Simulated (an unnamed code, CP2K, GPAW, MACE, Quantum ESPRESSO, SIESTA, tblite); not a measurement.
# CP2K runs on CsCl-type VRu, displaced supercell (54 atoms), part 2 of 2

How do the settings of CP2K change the result for CsCl-type VRu, displaced supercell (54 atoms)? A plane-wave run serves as the yardstick.

Program: CP2K 2026.2; the method stands at each step. Banners, paths, timers and routine set-up lines are dropped from the logs unmarked, and long logs keep their key lines alone; longer cuts are marked.

So far. Step 2 (PBE, DZVP-MOLOPT-SR, 800/50 Ry, diagonalisation): Forces lie 2.0 % from the reference's. Step 3 (PBE, SZV-MOLOPT-SR, 800/50 Ry, diagonalisation): Against the first run (2.0 %), the force difference from the reference is 25 %, with 540 basis functions against 1404: the smaller basis costs accuracy.

### Step 4. TPSS, PBE potentials, DZVP-MOLOPT-SR, 800/50 Ry, diagonalisation

Method: Kohn-Sham DFT, TPSS, GTH-PBE pseudopotentials, Gaussian and plane waves, DZVP-MOLOPT-SR-GTH, diagonalisation.

Contents of input.inp:

```
&GLOBAL
  PROJECT cell
  RUN_TYPE ENERGY_FORCE
  PRINT_LEVEL LOW
&END GLOBAL
&FORCE_EVAL
  METHOD QS
  STRESS_TENSOR ANALYTICAL
  &DFT
    BASIS_SET_FILE_NAME BASIS_MOLOPT
    POTENTIAL_FILE_NAME GTH_POTENTIALS
    &MGRID
      CUTOFF 800
      REL_CUTOFF 50
      NGRIDS 5
    &END MGRID
    &QS
      EPS_DEFAULT 1.0E-12
    &END QS
    &SCF
      SCF_GUESS ATOMIC
      EPS_SCF 5.0E-06
      MAX_SCF 200
      ADDED_MOS 52
      &DIAGONALIZATION
        ALGORITHM STANDARD
      &END DIAGONALIZATION
      &SMEAR ON
        METHOD FERMI_DIRAC
        ELECTRONIC_TEMPERATURE [K] 580
      &END SMEAR
      &MIXING
        METHOD BROYDEN_MIXING
        ALPHA 0.15
        NBROYDEN 12
      &END MIXING
      &PRINT
        &RESTART OFF
        &END RESTART
      &END PRINT
    &END SCF
    &XC
      &XC_FUNCTIONAL TPSS
      &END XC_FUNCTIONAL
    &END XC
    &PRINT
      &MULLIKEN ON
      &END MULLIKEN
      &HIRSHFELD ON
        SHAPE_FUNCTION DENSITY
      &END HIRSHFELD
      &MO ON
        EIGENVALUES T
        OCCUPATION_NUMBERS T
        MO_INDEX_RANGE 381 404
        &EACH
          QS_SCF 0
        &END EACH
        ADD_LAST NUMERIC
      &END MO
    &END PRINT
  &END DFT
  &SUBSYS
    &CELL
      A 8.97000 0.00000 0.00000
      B 0.00000 8.97000 0.00000
      C 0.00000 0.00000 8.97000
    &END CELL
    &TOPOLOGY
      COORD_FILE_NAME structure.xyz
      COORD_FILE_FORMAT XYZ
    &END TOPOLOGY
    &KIND V
      BASIS_SET DZVP-MOLOPT-SR-GTH-q13
      POTENTIAL GTH-PBE-q13
    &END KIND
    &KIND Ru
      BASIS_SET DZVP-MOLOPT-SR-GTH-q16
      POTENTIAL GTH-PBE-q16
    &END KIND
  &END SUBSYS
  &PRINT
    &FORCES ON
    &END FORCES
    &STRESS_TENSOR ON
    &END STRESS_TENSOR
  &END PRINT
&END FORCE_EVAL
```

Contents of structure.xyz:

```xyz
54

[... 54 atom lines left out: the same atoms as in the first run ...]
```

The run is started by

```console
OMP_NUM_THREADS=1 mpirun -np 4 cp2k.psmp -i input.inp > output.txt
```

Numbers of over 12 decimals in the logs are rounded to 6 here.

Log:

```text
CP2K| version string:                                       CP2K version 2026.2
 CP2K| Input file name                                                 input.inp
 GLOBAL| Basis set file name                                        BASIS_MOLOPT
 GLOBAL| Potential file name                                      GTH_POTENTIALS
 GLOBAL| Run type                                                   ENERGY_FORCE
 GLOBAL| Total number of message passing processes                             4
 GLOBAL| Number of threads for this process                                    1
[... lines left out ...]
                        Smear method:                                FERMI_DIRAC
[... lines left out ...]
 Number of electrons:                                                        783
[... lines left out ...]
  Step     Update method    Convergence         Total energy    Change
[... lines left out ...]
  *** SCF run converged in    33 steps ***
[... lines left out ...]
  Fermi energy:                                                 0.607602
  Total energy:                                             -4488.464571
  Total energy (extrapolated to T->0):                      -4488.451921
[... lines left out ...]
 MO| E(Fermi):            0.607602 a.u.         16.533696 eV
[... lines left out ...]
     54       Ru     2      16.000         15.936                         0.064
  Total Charge                                                           -0.000
 !-----------------------------------------------------------------------------!
 ENERGY| Total FORCE_EVAL ( QS ) energy [hartree]          -4488.464440
 FORCES| Atomic forces [hartree/bohr]
 FORCES|   Atom     x               y               z               |f|
 FORCES|      1 -5.07296048E-03 -4.62929384E-03 -3.77468866E-03   7.83668067E-03
 FORCES|      2 -6.97667620E-03  1.59546046E-02 -1.17544615E-02   2.10093023E-02
 FORCES|      3 -2.14202018E-02  1.56620581E-02  1.32097263E-02   2.96415582E-02
[...]
FORCES|     53  7.37851404E-03 -4.46528428E-03 -8.16037727E-03   1.18732047E-02
 FORCES|     54  1.22527308E-03  1.98767414E-02 -3.87317288E-03   2.02876221E-02
 FORCES| Sum     1.40246922E-04 -4.07344539E-04 -3.26341335E-04
 FORCES| Total atomic force                                       5.40460396E-04
 STRESS| Analytical stress tensor [bar]
 STRESS|                        x                   y                   z
 STRESS|      x       -9.63986992393E+02   2.99443380525E+02   2.02477295205E+03
 STRESS|      y        2.99443380525E+02   4.48404769575E+03   5.07503586381E+02
 STRESS|      z        2.02477295205E+03   5.07503586381E+02   6.42572436311E+03
 STRESS| 1/3 Trace                                             3.31526168882E+03
```

Against the reference:

```
r.m.s. force component                  : 0.5657 eV/Å
r.m.s. difference of force components   : 26.79 meV/Å
longest difference of force vectors     : 95.58 meV/Å
force difference over r.m.s. force      : 4.879 %
slope of forces against the reference's : 1.029
correlation of force components         : 0.9993
pressure                                : 0.3315 GPa
pressure difference                     : -4.722 GPa
```

Against the first run (2.0 %), the force difference from the reference is 4.9 %; the model has changed, so this is no error of the program alone.

### Step 5. PBE, DZVP-MOLOPT-SR, 400/50 Ry, diagonalisation

Method: Kohn-Sham DFT, PBE, GTH-PBE pseudopotentials, Gaussian and plane waves, DZVP-MOLOPT-SR-GTH, diagonalisation.

Changes to input.inp since step 4:

```diff
@@ -12,5 +12,4 @@
     &MGRID
-      CUTOFF 800
+      CUTOFF 400
       REL_CUTOFF 50
-      NGRIDS 5
     &END MGRID
@@ -42,3 +41,3 @@
     &XC
-      &XC_FUNCTIONAL TPSS
+      &XC_FUNCTIONAL PBE
       &END XC_FUNCTIONAL
```

structure.xyz is that of step 4.

Log:

```text
CP2K| version string:                                       CP2K version 2026.2
 CP2K| Input file name                                                 input.inp
 GLOBAL| Basis set file name                                        BASIS_MOLOPT
 GLOBAL| Potential file name                                      GTH_POTENTIALS
 GLOBAL| Run type                                                   ENERGY_FORCE
 GLOBAL| Total number of message passing processes                             4
 GLOBAL| Number of threads for this process                                    1
[... lines left out ...]
                        Smear method:                                FERMI_DIRAC
[... lines left out ...]
 Number of electrons:                                                        783
[... lines left out ...]
  Step     Update method    Convergence         Total energy    Change
[... lines left out ...]
  *** SCF run converged in    29 steps ***
[... lines left out ...]
  Fermi energy:                                                 0.606732
  Total energy:                                             -4490.237947
  Total energy (extrapolated to T->0):                      -4490.225125
[... lines left out ...]
 MO| E(Fermi):            0.606732 a.u.         16.510028 eV
[... lines left out ...]
     54       Ru     2      16.000         15.935                         0.065
  Total Charge                                                           -0.000
 !-----------------------------------------------------------------------------!
 ENERGY| Total FORCE_EVAL ( QS ) energy [hartree]          -4490.238046
 FORCES| Atomic forces [hartree/bohr]
 FORCES|   Atom     x               y               z               |f|
 FORCES|      1 -5.22932746E-03 -4.29746211E-03 -3.79101810E-03   7.75795491E-03
 FORCES|      2 -6.75064220E-03  1.56050451E-02 -1.16022131E-02   2.05839732E-02
 FORCES|      3 -2.09341230E-02  1.50435330E-02  1.25322244E-02   2.86636013E-02
[...]
FORCES|     53  6.03915800E-03 -3.88708396E-03 -8.55434272E-03   1.11694955E-02
 FORCES|     54  1.35235613E-03  1.89040301E-02 -3.37489458E-03   1.92504840E-02
 FORCES| Sum     9.71718531E-04 -2.87135923E-03 -1.31119766E-03
 FORCES| Total atomic force                                       3.30275340E-03
 STRESS| Analytical stress tensor [bar]
 STRESS|                        x                   y                   z
 STRESS|      x        4.59622522031E+04   3.51160955476E+02   1.96986270068E+03
 STRESS|      y        3.51160955476E+02   5.12945045036E+04   5.16312457922E+02
 STRESS|      z        1.96986270068E+03   5.16312457922E+02   5.30831989078E+04
 STRESS| 1/3 Trace                                             5.01133185382E+04
```

Numbers from this run, and their distance from the reference:

```
r.m.s. force component                          : 0.55 eV/Å
r.m.s. difference of force components           : 17.99 meV/Å
longest difference of force vectors             : 61.79 meV/Å
force difference over r.m.s. force              : 3.276 %
slope of forces against the reference's         : 1.001
correlation of force components                 : 0.9995
pressure                                        : 5.011 GPa
pressure difference                             : -0.0424 GPa
energy less the same-level run's                : 0.1313 meV/atom
r.m.s. force difference from the same-level run : 14.16 meV/Å
```

This is a coarse setting, run to see what it loses.

Against the first run (2.0 %), the force difference from the reference is 3.3 %: the grid matters here.

### Step 6. GFN1-xTB, diagonalisation

Method: GFN1-xTB tight binding (the program's own implementation), diagonalisation.

Contents of input.inp:

```
&GLOBAL
  PROJECT cell
  RUN_TYPE ENERGY_FORCE
  PRINT_LEVEL LOW
&END GLOBAL
&FORCE_EVAL
  METHOD QS
  STRESS_TENSOR ANALYTICAL
  &DFT
    &QS
      METHOD XTB
      &XTB
        GFN_TYPE 1
        DO_EWALD T
        CHECK_ATOMIC_CHARGES F
      &END XTB
    &END QS
    &SCF
      SCF_GUESS ATOMIC
      EPS_SCF 1.0E-06
      MAX_SCF 200
      ADDED_MOS 40
      &DIAGONALIZATION
        ALGORITHM STANDARD
      &END DIAGONALIZATION
      &SMEAR ON
        METHOD FERMI_DIRAC
        ELECTRONIC_TEMPERATURE [K] 580
      &END SMEAR
      &MIXING
        METHOD BROYDEN_MIXING
        ALPHA 0.15
        NBROYDEN 8
      &END MIXING
      &PRINT
        &RESTART OFF
        &END RESTART
      &END PRINT
    &END SCF
    &PRINT
      &MULLIKEN ON
      &END MULLIKEN
    &END PRINT
  &END DFT
  &SUBSYS
    &CELL
      A 8.97000 0.00000 0.00000
      B 0.00000 8.97000 0.00000
      C 0.00000 0.00000 8.97000
    &END CELL
    &TOPOLOGY
      COORD_FILE_NAME structure.xyz
      COORD_FILE_FORMAT XYZ
    &END TOPOLOGY
  &END SUBSYS
  &PRINT
    &FORCES ON
    &END FORCES
    &STRESS_TENSOR ON
    &END STRESS_TENSOR
  &END PRINT
&END FORCE_EVAL
```

structure.xyz is that of step 5.

The run is started by

```console
OMP_NUM_THREADS=1 cp2k.psmp -i input.inp > output.txt
```

Log:

```text
CP2K| version string:                                       CP2K version 2026.2
 CP2K| Input file name                                                 input.inp
 GLOBAL| Basis set file name                                           BASIS_SET
 GLOBAL| Potential file name                                           POTENTIAL
[... lines left out ...]
                        Smear method:                                FERMI_DIRAC
[... lines left out ...]
 Number of electrons:                                                        351
[... lines left out ...]
  Step     Update method    Convergence         Total energy    Change
[... lines left out ...]
  Correction for halogen bonding:                               0.000000
  Electronic entropic energy:                                  -0.00358067
  Fermi energy:                                                -0.165574
  Total energy:                                                74.092644
  Total energy (extrapolated to T->0):                         74.094435
 *   ___                                                                       *
 *  /   \                                                                      *
 * [ABORT]                                                                     *
 *  \___/     SCF run NOT converged. To continue the calculation regardless,   *
 *    |             please set the keyword IGNORE_CONVERGENCE_FAILURE.         *
 *  O/|                                                                        *
 * /| |                                                                        *
```

The run stopped without converging, so its numbers are no property of the system.

### Step 7. All runs compared

Differences are against the plane-wave reference, forces as r.m.s. over components; share is that over the reference's r.m.s. force, slope the least-squares factor from reference forces to these. Total energies of different programs have different zeros and aren't compared.

```csv
run,"Δ force, r.m.s. (meV/Å)",share (%),slope,Δ pressure (GPa),cores
reference,-,-,-,-,4
"CP2K PBE, DZVP-MOLOPT-SR, 800/50 Ry, diagonalisation",11.0,2.00,1.001,-0.038,4
"CP2K PBE, SZV-MOLOPT-SR, 800/50 Ry, diagonalisation (coarse)",139,25.4,0.922,10.1,2
"CP2K TPSS, PBE potentials, DZVP-MOLOPT-SR, 800/50 Ry, diagonalisation",26.8,4.88,1.029,-4.72,4
"CP2K PBE, DZVP-MOLOPT-SR, 400/50 Ry, diagonalisation (coarse)",18.0,3.28,1.001,-0.0424,4
```

Rows marked coarse were listed beforehand as settings not expected to be converged; some can still land near the reference.

Mean charges by element (e), by run and scheme:

```csv
run,scheme,V,Ru
"CP2K PBE, DZVP-MOLOPT-SR, 800/50 Ry, diagonalisation",Mulliken,-0.14,+0.14
"CP2K PBE, DZVP-MOLOPT-SR, 800/50 Ry, diagonalisation",Hirshfeld,-0.06,+0.06
"CP2K TPSS, PBE potentials, DZVP-MOLOPT-SR, 800/50 Ry, diagonalisation",Mulliken,-0.24,+0.24
"CP2K TPSS, PBE potentials, DZVP-MOLOPT-SR, 800/50 Ry, diagonalisation",Hirshfeld,-0.06,+0.06
```

Within one program, basis, potentials and functional, energies share a zero. Each run against its twin at the usual cutoff or grid and solver:

```csv
run,twin,Δ energy (meV/atom),"Δ force, r.m.s. (meV/Å)"
"CP2K PBE, DZVP-MOLOPT-SR, 400/50 Ry, diagonalisation","DZVP-MOLOPT-SR, 800/50 Ry, diagonalisation",0.131,14.2
```

### Step 8. Results

```json
{
 "nearest in forces": "CP2K PBE, DZVP-MOLOPT-SR, 800/50 Ry, diagonalisation, 2.0 %"
}
```

What this shows: The PBE run in local orbitals, coarse settings apart, differs by 2.0 % (CP2K PBE, DZVP-MOLOPT-SR, 800/50 Ry, diagonalisation); basis, grid and potentials can all enter. Rows with another functional or a dispersion term differ by 4.9 % (CP2K TPSS, PBE potentials, DZVP-MOLOPT-SR, 800/50 Ry, diagonalisation), which mixes the change of model with differences of basis and potentials, some of them made for another functional. Runs with settings chosen to be coarse differ by 3.3 % (CP2K PBE, DZVP-MOLOPT-SR, 400/50 Ry, diagonalisation) to 25 % (CP2K PBE, SZV-MOLOPT-SR, 800/50 Ry, diagonalisation), their programs' other errors included. In pressure, CP2K PBE, SZV-MOLOPT-SR, 800/50 Ry, diagonalisation misses by +10.1 GPa, at the same functional. Charges hang on scheme and program or settings: among these rows the mean for V runs from -0.24 to -0.06 e. The reference's pressure holds the uncorrected Pulay stress of its 45 Ry basis, so small pressure differences, and their order, may be the reference's own error. The electron count is odd in these runs, and they have no spin polarisation, so the unpaired electron is spread evenly over both spins. The reference's pressure of 5.1 GPa belongs to a cell and atoms that aren't relaxed at this level. The electronic-structure runs sample only Γ, in a cell whose shortest periodic width is 9 Å, which is coarse for a cell with partly filled levels.

[Also dropped from logs without a mark: logging warnings of Python, and SIESTA's first energy breakdown and zero terms.]

[Logs are printed without paths, hosts, clocks, repeated set-up lines and the standing remarks that a program may print on its own settings, such as how far it seeks lower states.]

[Hosts, paths, dates, database ids (printed as entryN), source tags and the programs' standing remarks are cut or masked in the printed files.]

[This study's Quantum ESPRESSO runs used version 7.5.]
